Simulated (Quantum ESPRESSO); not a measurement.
# Mn3InC: which magnetic order is lowest, part 2 of 3

Aim: find out which collinear order of Mn3InC costs least.

Quantum ESPRESSO 7.5; PBE; plane waves with GBRV 1.5 PBE potentials, no spin-orbit coupling.

So far, absolute magnetization (μB): step 2 (start 1: ferro +++) 6.86.

## Step 3: Run 2 (antiferro q=(1/2,1/2,1/2) +−+−+−)

This order needs a doubled cell of 10 atoms. The wavevector q is in fractions of the reciprocal vectors of the crystal's primitive cell, as the cells of these inputs are built from it; moments change sign between cells as cos(2π q·R).

pw.in reads:

```
&CONTROL
  calculation = 'scf'
  prefix = 'pwscf'
  outdir = './tmp'
  pseudo_dir = './pseudo'
  disk_io = 'nowf'
/
&SYSTEM
  ibrav = 0
  celldm(1) = 8
  nat = 10
  ntyp = 4
  ecutwfc = 40
  ecutrho = 280
  nbnd = 78
  occupations = 'smearing'
  smearing = 'fd'
  degauss = 0.00367493
  nspin = 2
  starting_magnetization(1) = 0.2333
  starting_magnetization(2) = -0.2333
  starting_magnetization(3) = 0
  starting_magnetization(4) = 0
/
&ELECTRONS
  conv_thr = 2d-08
  electron_maxstep = 150
  mixing_beta = 0.3
/
ATOMIC_SPECIES
Mn1    54.9380 mn_pbe_v1.5.uspp.F.UPF
Mn2    54.9380 mn_pbe_v1.5.uspp.F.UPF
In    114.8180 in_pbe_v1.4.uspp.F.UPF
C      12.0110 c_pbe_v1.2.uspp.F.UPF
CELL_PARAMETERS alat
   1.8654738519739    0.0000000000000    0.0000000000000
   0.9327369259869    0.9327369259869    0.0000000000000
   0.9327369259869    0.0000000000000    0.9327369259869
ATOMIC_POSITIONS crystal
Mn1     0.2500000000    0.0000000000    0.0000000000
Mn2     0.7500000000    0.0000000000    0.0000000000
Mn1     0.7500000000    0.0000000000    0.5000000000
Mn2     0.2500000000    0.0000000000    0.5000000000
Mn1     0.7500000000    0.5000000000    0.0000000000
Mn2     0.2500000000    0.5000000000    0.0000000000
In      0.7500000000    0.5000000000    0.5000000000
In      0.2500000000    0.5000000000    0.5000000000
C       0.0000000000    0.0000000000    0.0000000000
C       0.5000000000    0.0000000000    0.0000000000
K_POINTS automatic
4 8 8 0 0 0
```

On the command line:

```bash
> OMP_NUM_THREADS=1 mpirun -n 4 pw.x -nk 4 -in pw.in > pw.out
```

Log:

```text
[banner, memory and clock lines left out]
Program PWSCF v.7.5 starts

     Message from routine setup:
     using ibrav=0 with symmetry is DISCOURAGED, use correct ibrav instead

     bravais-lattice index     =            0
     lattice parameter (alat)  =       8.0000  a.u.
     unit-cell volume          =     830.9549 (a.u.)^3
     number of atoms/cell      =           10
     number of atomic types    =            4
     number of electrons       =       124.00
     number of Kohn-Sham states=           78
     kinetic-energy cutoff     =      40.0000  Ry
     charge density cutoff     =     280.0000  Ry
     scf convergence threshold =      2.0E-08
     mixing beta               =       0.3000
     number of iterations used =            8  plain     mixing
     Exchange-correlation= SLA  PW   PBE  PBE
                           (   1   4   3   4   0   0   0)

     celldm(1)=   8.000000  celldm(2)=   0.000000  celldm(3)=   0.000000
     celldm(4)=   0.000000  celldm(5)=   0.000000  celldm(6)=   0.000000

     crystal axes: (cart. coord. in units of alat)
               a(1) = (   1.865474   0.000000   0.000000 )
               a(2) = (   0.932737   0.932737   0.000000 )
               a(3) = (   0.932737   0.000000   0.932737 )

     reciprocal axes: (cart. coord. in units 2 pi/alat)
               b(1) = (  0.536057 -0.536057 -0.536057 )
               b(2) = (  0.000000  1.072114  0.000000 )
               b(3) = (  0.000000  0.000000  1.072114 )

     PseudoPot. # 1 for Mn read from file:
     mn_pbe_v1.5.uspp.F.UPF
     Pseudo is Ultrasoft + core correction, Zval = 15.0

     PseudoPot. # 2 for Mn read from file:
     mn_pbe_v1.5.uspp.F.UPF
     Pseudo is Ultrasoft + core correction, Zval = 15.0

     PseudoPot. # 3 for In read from file:
     in_pbe_v1.4.uspp.F.UPF
     Pseudo is Ultrasoft + core correction, Zval = 13.0

     PseudoPot. # 4 for C  read from file:
     c_pbe_v1.2.uspp.F.UPF
     Pseudo is Ultrasoft + core correction, Zval =  4.0

     atomic species   valence    mass     pseudopotential
     Mn1              15.00    54.93800     Mn( 1.00)
     Mn2              15.00    54.93800     Mn( 1.00)
     In               13.00   114.81800     In( 1.00)
     C                 4.00    12.01100     C ( 1.00)

     Starting magnetic structure
     atomic species   magnetization
     Mn1             0.233
     Mn2            -0.233
     In              0.000
     C               0.000

     12 Sym. Ops., with inversion, found ( 6 have fractional translation)

   Cartesian axes

     site n.     atom                  positions (alat units)
         1        Mn1    tau(   1) = (   0.4663685   0.0000000   0.0000000  )
         2        Mn2    tau(   2) = (   1.3991054   0.0000000   0.0000000  )
         3        Mn1    tau(   3) = (   1.8654739   0.0000000   0.4663685  )
         4        Mn2    tau(   4) = (   0.9327369   0.0000000   0.4663685  )
         5        Mn1    tau(   5) = (   1.8654739   0.4663685   0.0000000  )
         6        Mn2    tau(   6) = (   0.9327369   0.4663685   0.0000000  )
         7        In     tau(   7) = (   2.3318423   0.4663685   0.4663685  )
         8        In     tau(   8) = (   1.3991054   0.4663685   0.4663685  )
         9        C      tau(   9) = (   0.0000000   0.0000000   0.0000000  )
        10        C      tau(  10) = (   0.9327369   0.0000000   0.0000000  )

     number of k points=    35  Fermi-Dirac smearing, width (Ry)=  0.0037
                       cart. coord. in units 2pi/alat
        k(    1) = (   0.0000000   0.0000000   0.0000000), wk =   0.0039062
        k(    2) = (   0.0000000   0.0000000   0.1340142), wk =   0.0234375
        k(    3) = (   0.0000000   0.0000000   0.2680284), wk =   0.0234375
        k(    4) = (   0.0000000   0.0000000   0.4020426), wk =   0.0234375
        k(    5) = (   0.0000000   0.0000000  -0.5360568), wk =   0.0117188
        [... 30 further k-points ...]

     Dense  grid:    65763 G-vectors     FFT dimensions: (  80,  60,  60)

     Smooth grid:    28475 G-vectors     FFT dimensions: (  64,  45,  45)

     Check: negative core charge=   -0.000048
     Generating pointlists ...
     new r_m :   0.1924 (alat units)  1.5390 (a.u.) for type    1
     new r_m :   0.1924 (alat units)  1.5390 (a.u.) for type    2
     new r_m :   0.2721 (alat units)  2.1765 (a.u.) for type    3
     new r_m :   0.1924 (alat units)  1.5390 (a.u.) for type    4

     Initial potential from superposition of free atoms

     starting charge     117.9994, renormalised to     124.0000
     Starting wfcs are  104 randomized atomic wfcs

     Self-consistent Calculation

     iteration #  1     ecut=    40.00 Ry     beta= 0.30
     Davidson diagonalization with overlap
     ethr =  1.00E-02,  avg # of iterations =  3.0

     total energy              =   -1551.71904757 Ry
     estimated scf accuracy    <      24.07015329 Ry

     total magnetization       =    -0.00 Bohr mag/cell
     absolute magnetization    =    10.52 Bohr mag/cell

     iteration #  2     ecut=    40.00 Ry     beta= 0.30
     Davidson diagonalization with overlap
     ethr =  1.00E-02,  avg # of iterations =  4.1

     total energy              =   -1556.42846872 Ry
     estimated scf accuracy    <       4.15797284 Ry

     total magnetization       =    -0.00 Bohr mag/cell
     absolute magnetization    =    15.88 Bohr mag/cell

     [... further iterations left out ...]

     iteration # 19     ecut=    40.00 Ry     beta= 0.30
     Davidson diagonalization with overlap
     ethr =  5.79E-11,  avg # of iterations =  3.0

     total energy              =   -1557.15784465 Ry
     estimated scf accuracy    <       0.00000002 Ry

     total magnetization       =     0.03 Bohr mag/cell
     absolute magnetization    =    12.27 Bohr mag/cell

     iteration # 20     ecut=    40.00 Ry     beta= 0.30
     Davidson diagonalization with overlap
     ethr =  1.67E-11,  avg # of iterations =  3.8

     Magnetic moment per site  (integrated on atomic sphere of radius R)
     atom   1 (R=0.192)  charge= 12.0903  magn=  1.7134
     atom   2 (R=0.192)  charge= 12.0902  magn= -1.7047
     atom   3 (R=0.192)  charge= 12.0904  magn=  1.7134
     atom   4 (R=0.192)  charge= 12.0902  magn= -1.7047
     atom   5 (R=0.192)  charge= 12.0904  magn=  1.7134
     atom   6 (R=0.192)  charge= 12.0902  magn= -1.7047
     atom   7 (R=0.272)  charge= 11.0599  magn=  0.0016
     atom   8 (R=0.272)  charge= 11.0599  magn= -0.0017
     atom   9 (R=0.192)  charge=  3.1035  magn= -0.0003
     atom  10 (R=0.192)  charge=  3.1035  magn= -0.0003

     End of self-consistent calculation

     [... lines left out ...]
     the Fermi energy is    16.3318 ev

!    total energy              =   -1557.15784477 Ry
     estimated scf accuracy    <       0.00000002 Ry
     smearing contrib. (-TS)   =      -0.00739579 Ry
     internal energy E=F+TS    =   -1557.15044899 Ry

     The total energy is F=E-TS. E is the sum of the following terms:
     one-electron contribution =    -630.60314442 Ry
     hartree contribution      =     395.05904323 Ry
     xc contribution           =    -242.53277669 Ry
     ewald contribution        =   -1079.07357111 Ry

     total magnetization       =     0.03 Bohr mag/cell
     absolute magnetization    =    12.27 Bohr mag/cell

     convergence has been achieved in  20 iterations
```

Run time: 3.5 min. Hardware: 4 MPI ranks of Intel Xeon 6975P-C (Granite Rapids), shared host; peak memory 1 GiB.

Spin moment in the atom's sphere by atom:

```csv
atom,spin moment in the atom's sphere (μB)
Mn1,1.71
Mn2,-1.70
Mn3,1.71
Mn4,-1.70
Mn5,1.71
Mn6,-1.70
In7,0.00
In8,0.00
C9,0.00
C10,0.00
```

This step gave:

| Item | Value |
| --- | --- |
| smearing term TS | 0.1006 eV |
| magnetization | 0.03 μB |
| absolute magnetization | 12.27 μB |
| final state | antiferromagnetic |

Spin density in the ac plane at fractional y = 0.000, with atoms of Mn and C within 0.2 Å of it.

Values in e/Å³, 8 rows by 16 columns, each cell a mean:
```
 0.0  0.0  0.0  0.3  1.8  0.9  0.1  0.0  0.0  0.0  0.0 -0.3 -1.8 -0.9 -0.1  0.0
 0.0  0.0  0.0  0.0  0.1  0.2  0.1  0.0  0.0  0.0  0.0  0.0 -0.1 -0.2 -0.1  0.0
 0.0 -0.1 -0.2 -0.2 -0.1  0.0  0.0  0.0  0.0  0.1  0.2  0.2  0.1  0.0  0.0  0.0
 0.0  0.0 -0.4 -1.7 -1.8 -0.3  0.0  0.0  0.0  0.0  0.4  1.7  1.8  0.3  0.0  0.0
 0.0  0.0 -0.1 -0.6 -1.5 -0.8 -0.1  0.0  0.0  0.0  0.1  0.6  1.5  0.8  0.1  0.0
 0.0  0.0  0.0  0.0 -0.1 -0.1 -0.1  0.0  0.0  0.0  0.0  0.0  0.1  0.1  0.1  0.0
 0.0  0.0  0.3  0.4  0.1  0.0  0.0  0.0  0.0  0.0 -0.3 -0.4 -0.1  0.0  0.0  0.0
 0.0  0.0  0.3  1.9  1.4  0.2  0.0  0.0  0.0  0.0 -0.3 -1.8 -1.4 -0.2  0.0  0.0
```
Columns run along a (7.9 Å), rows up along c (5.6 Å). Atoms in or near the plane, at fractional coordinates: Mn at (0.25, 0.00), Mn at (0.75, 0.00), Mn at (0.75, 0.50), Mn at (0.25, 0.50), C at (0.00, 0.00), C at (0.50, 0.00).

Valence density in the ac plane at fractional y = 0.000, with atoms of Mn and C within 0.2 Å of it. It is the smooth field of the valence electrons, not physical close to the nuclei.

Ten even steps from '0' (0 e/Å³) to '9' (18 e/Å³), each cell a mean:
```
0000179500000001795000
0000014410000000144100
0000000000000000000000
0000000000000000000000
0000000000000000000000
0002520000000025200000
0001894000000018940000
0000478300000004783000
0000038510000000385100
0000001200000000012000
0000000000000000000000
0000000000000000000000
0001200000000012000000
0002871000000028710000
0001777100000017771000
```
Columns run along a (7.9 Å), rows up along c (5.6 Å). Atoms in or near the plane, at fractional coordinates: Mn at (0.25, 0.00), Mn at (0.75, 0.00), Mn at (0.75, 0.50), Mn at (0.25, 0.50), C at (0.00, 0.00), C at (0.50, 0.00).

## Step 4: Run 3 (antiferro q=(0,0,1/2) +−+−+−)

The cell is doubled to 10 atoms to hold this order.

pw.in reads:

```
&CONTROL
  calculation = 'scf'
  prefix = 'pwscf'
  outdir = './tmp'
  pseudo_dir = './pseudo'
  disk_io = 'nowf'
/
&SYSTEM
  ibrav = 0
  celldm(1) = 8
  nat = 10
  ntyp = 4
  ecutwfc = 40
  ecutrho = 280
  nbnd = 78
  occupations = 'smearing'
  smearing = 'fd'
  degauss = 0.00367493
  nspin = 2
  starting_magnetization(1) = 0.2333
  starting_magnetization(2) = -0.2333
  starting_magnetization(3) = 0
  starting_magnetization(4) = 0
/
&ELECTRONS
  conv_thr = 2d-08
  electron_maxstep = 150
  mixing_beta = 0.3
/
ATOMIC_SPECIES
Mn1    54.9380 mn_pbe_v1.5.uspp.F.UPF
Mn2    54.9380 mn_pbe_v1.5.uspp.F.UPF
In    114.8180 in_pbe_v1.4.uspp.F.UPF
C      12.0110 c_pbe_v1.2.uspp.F.UPF
CELL_PARAMETERS alat
   0.9327369259869    0.0000000000000    0.0000000000000
   0.0000000000000    0.9327369259869    0.0000000000000
   0.0000000000000    0.0000000000000    1.8654738519739
ATOMIC_POSITIONS crystal
Mn1     0.5000000000    0.0000000000    0.0000000000
Mn2     0.5000000000    0.0000000000    0.5000000000
Mn1     0.0000000000    0.0000000000    0.2500000000
Mn2     0.0000000000    0.0000000000    0.7500000000
Mn1     0.0000000000    0.5000000000    0.0000000000
Mn2     0.0000000000    0.5000000000    0.5000000000
In      0.5000000000    0.5000000000    0.2500000000
In      0.5000000000    0.5000000000    0.7500000000
C       0.0000000000    0.0000000000    0.0000000000
C       0.0000000000    0.0000000000    0.5000000000
K_POINTS automatic
8 8 4 0 0 0
```

Log:

```text
     [... lines left out ...]
Program PWSCF v.7.5 starts
     [... lines left out ...]
     number of atoms/cell      =           10
     [... lines left out ...]
     number of electrons       =       124.00
     number of Kohn-Sham states=           78
     kinetic-energy cutoff     =      40.0000  Ry
     charge density cutoff     =     280.0000  Ry
     scf convergence threshold =      2.0E-08
     [... lines left out ...]
      8 Sym. Ops. (no inversion) found
     [... lines left out ...]
     number of k points=    45  Fermi-Dirac smearing, width (Ry)=  0.0037
     [... lines left out ...]
     iteration # 30     ecut=    40.00 Ry     beta= 0.30
     [... lines left out ...]
     Magnetic moment per site  (integrated on atomic sphere of radius R)
     atom   1 (R=0.192)  charge= 12.0962  magn=  1.8357
     atom   2 (R=0.192)  charge= 12.0962  magn= -1.8359
     atom   3 (R=0.192)  charge= 12.0933  magn=  2.0449
     atom   4 (R=0.192)  charge= 12.0934  magn= -2.0451
     atom   5 (R=0.192)  charge= 12.0962  magn=  1.8357
     atom   6 (R=0.192)  charge= 12.0962  magn= -1.8359
     atom   7 (R=0.272)  charge= 11.0601  magn= -0.0216
     atom   8 (R=0.272)  charge= 11.0601  magn=  0.0216
     atom   9 (R=0.192)  charge=  3.1035  magn= -0.1017
     atom  10 (R=0.192)  charge=  3.1035  magn=  0.1017
     [... lines left out ...]
     the Fermi energy is    16.4017 ev
!    total energy              =   -1557.16088808 Ry
     estimated scf accuracy    <       0.00000002 Ry
     smearing contrib. (-TS)   =      -0.00692160 Ry
     [... lines left out ...]
     total magnetization       =    -0.00 Bohr mag/cell
     absolute magnetization    =    13.86 Bohr mag/cell
     convergence has been achieved in  30 iterations
```

It took 3.8 min on 4 MPI ranks; peak memory 1 GiB; 15 min of CPU time.

Spin moment in the atom's sphere by atom:

```csv
atom,spin moment in the atom's sphere (μB)
Mn1,1.84
Mn2,-1.84
Mn3,2.04
Mn4,-2.04
Mn5,1.84
Mn6,-1.84
In7,-0.02
In8,0.02
C9,-0.10
C10,0.10
```

Numbers from this step:

```yaml
smearing_term_ts: 0.09417 eV
magnetization: 0 μB
absolute_magnetization: 13.86 μB
final_state: antiferromagnetic
```

## Step 5: Run 4 (antiferro q=(0,0,1/2) +−+−−+)

The cell is doubled to 10 atoms to hold this order.

pw.in: that of step 4 with these lines changed.

```diff
@@ -43,4 +43,4 @@
 Mn2     0.0000000000    0.0000000000    0.7500000000
-Mn1     0.0000000000    0.5000000000    0.0000000000
-Mn2     0.0000000000    0.5000000000    0.5000000000
+Mn2     0.0000000000    0.5000000000    0.0000000000
+Mn1     0.0000000000    0.5000000000    0.5000000000
 In      0.5000000000    0.5000000000    0.2500000000
```

Log:

```text
     [... lines left out ...]
Program PWSCF v.7.5 starts
     [... lines left out ...]
     number of atoms/cell      =           10
     [... lines left out ...]
     number of electrons       =       124.00
     number of Kohn-Sham states=           78
     kinetic-energy cutoff     =      40.0000  Ry
     charge density cutoff     =     280.0000  Ry
     scf convergence threshold =      2.0E-08
     [... lines left out ...]
      8 Sym. Ops. (no inversion) found ( 4 have fractional translation)
     [... lines left out ...]
     number of k points=    45  Fermi-Dirac smearing, width (Ry)=  0.0037
     [... lines left out ...]
     iteration # 25     ecut=    40.00 Ry     beta= 0.30
     [... lines left out ...]
     Magnetic moment per site  (integrated on atomic sphere of radius R)
     atom   1 (R=0.192)  charge= 12.0924  magn=  2.1557
     atom   2 (R=0.192)  charge= 12.0924  magn= -2.1554
     atom   3 (R=0.192)  charge= 12.0955  magn=  1.3610
     atom   4 (R=0.192)  charge= 12.0955  magn= -1.3620
     atom   5 (R=0.192)  charge= 12.0924  magn= -2.1554
     atom   6 (R=0.192)  charge= 12.0924  magn=  2.1557
     atom   7 (R=0.272)  charge= 11.0609  magn= -0.0266
     atom   8 (R=0.272)  charge= 11.0609  magn=  0.0266
     atom   9 (R=0.192)  charge=  3.1087  magn=  0.0000
     atom  10 (R=0.192)  charge=  3.1087  magn=  0.0000
     [... lines left out ...]
     the Fermi energy is    16.4390 ev
!    total energy              =   -1557.15805949 Ry
     estimated scf accuracy    <          6.6E-09 Ry
     smearing contrib. (-TS)   =      -0.00539732 Ry
     [... lines left out ...]
     total magnetization       =    -0.00 Bohr mag/cell
     absolute magnetization    =    13.75 Bohr mag/cell
     convergence has been achieved in  25 iterations
```

Run time: 3.2 min. Hardware: 4 MPI ranks; peak memory 1 GiB.

Numbers from this step:

```
smearing term TS       : 0.07343 eV
magnetization          : 0 μB
absolute magnetization : 13.75 μB
final state            : antiferromagnetic
largest moment         : 2.156 μB
```

## Step 6: Run 5 (antiferro q=(0,1/2,1/2) +−+−+−)

The cell is doubled to 10 atoms to hold this order.

pw.in reads:

```
&CONTROL
  calculation = 'scf'
  prefix = 'pwscf'
  outdir = './tmp'
  pseudo_dir = './pseudo'
  disk_io = 'nowf'
/
&SYSTEM
  ibrav = 0
  celldm(1) = 8
  nat = 10
  ntyp = 4
  ecutwfc = 40
  ecutrho = 280
  nbnd = 78
  occupations = 'smearing'
  smearing = 'fd'
  degauss = 0.00367493
  nspin = 2
  starting_magnetization(1) = 0.2333
  starting_magnetization(2) = -0.2333
  starting_magnetization(3) = 0
  starting_magnetization(4) = 0
/
&ELECTRONS
  conv_thr = 2d-08
  electron_maxstep = 150
  mixing_beta = 0.3
/
ATOMIC_SPECIES
Mn1    54.9380 mn_pbe_v1.5.uspp.F.UPF
Mn2    54.9380 mn_pbe_v1.5.uspp.F.UPF
In    114.8180 in_pbe_v1.4.uspp.F.UPF
C      12.0110 c_pbe_v1.2.uspp.F.UPF
CELL_PARAMETERS alat
   0.9327369259869    0.0000000000000    0.0000000000000
   0.0000000000000    1.8654738519739    0.0000000000000
   0.0000000000000    0.9327369259869    0.9327369259869
ATOMIC_POSITIONS crystal
Mn1     0.5000000000    0.0000000000    0.0000000000
Mn2     0.5000000000    0.5000000000    0.0000000000
Mn1     0.0000000000    0.7500000000    0.5000000000
Mn2     0.0000000000    0.2500000000    0.5000000000
Mn1     0.0000000000    0.2500000000    0.0000000000
Mn2     0.0000000000    0.7500000000    0.0000000000
In      0.5000000000    0.0000000000    0.5000000000
In      0.5000000000    0.5000000000    0.5000000000
C       0.0000000000    0.0000000000    0.0000000000
C       0.0000000000    0.5000000000    0.0000000000
K_POINTS automatic
8 4 8 0 0 0
```

Log:

```text
     [... lines left out ...]
Program PWSCF v.7.5 starts
     [... lines left out ...]
     number of atoms/cell      =           10
     [... lines left out ...]
     number of electrons       =       124.00
     number of Kohn-Sham states=           78
     kinetic-energy cutoff     =      40.0000  Ry
     charge density cutoff     =     280.0000  Ry
     scf convergence threshold =      2.0E-08
     [... lines left out ...]
      4 Sym. Ops. (no inversion) found
     [... lines left out ...]
     number of k points=    65  Fermi-Dirac smearing, width (Ry)=  0.0037
     [... lines left out ...]
     iteration # 22     ecut=    40.00 Ry     beta= 0.30
     [... lines left out ...]
     Magnetic moment per site  (integrated on atomic sphere of radius R)
     atom   1 (R=0.192)  charge= 12.0968  magn=  2.2468
     atom   2 (R=0.192)  charge= 12.0968  magn= -2.2468
     atom   3 (R=0.192)  charge= 12.0936  magn=  1.7690
     atom   4 (R=0.192)  charge= 12.0936  magn= -1.7687
     atom   5 (R=0.192)  charge= 12.0936  magn=  1.7690
     atom   6 (R=0.192)  charge= 12.0936  magn= -1.7686
     atom   7 (R=0.272)  charge= 11.0619  magn=  0.0028
     atom   8 (R=0.272)  charge= 11.0619  magn= -0.0028
     atom   9 (R=0.192)  charge=  3.1077  magn= -0.0391
     atom  10 (R=0.192)  charge=  3.1077  magn=  0.0391
     [... lines left out ...]
     the Fermi energy is    16.4222 ev
!    total energy              =   -1557.16401419 Ry
     estimated scf accuracy    <       0.00000001 Ry
     smearing contrib. (-TS)   =      -0.00614871 Ry
     [... lines left out ...]
     total magnetization       =     0.00 Bohr mag/cell
     absolute magnetization    =    13.94 Bohr mag/cell
     convergence has been achieved in  22 iterations
```

The job ended after 4.3 min (4 MPI ranks; peak memory 1.2 GiB; 17 min of CPU time).

Numbers from this step:

```yaml
smearing_term_ts: 0.08366 eV
magnetization: 0 μB
absolute_magnetization: 13.94 μB
final_state: antiferromagnetic
largest_moment: 2.247 μB
```

(Part 2 of 3 ends here.)

[Logs and program files are shortened in this print: banners, set-up blocks, solver, clock and traceback lines can be left out without a mark of their own.]

[Logs are printed without paths, hosts, clocks, repeated set-up lines and the standing remarks that a program may print on its own settings, such as how far it seeks lower states.]

[Hosts, paths, dates, database ids (printed as entryN), source tags and the programs' standing remarks are cut or masked in the printed files.]

[Where a cell is said to come from a database of computed structures, the database is the Materials Project.]
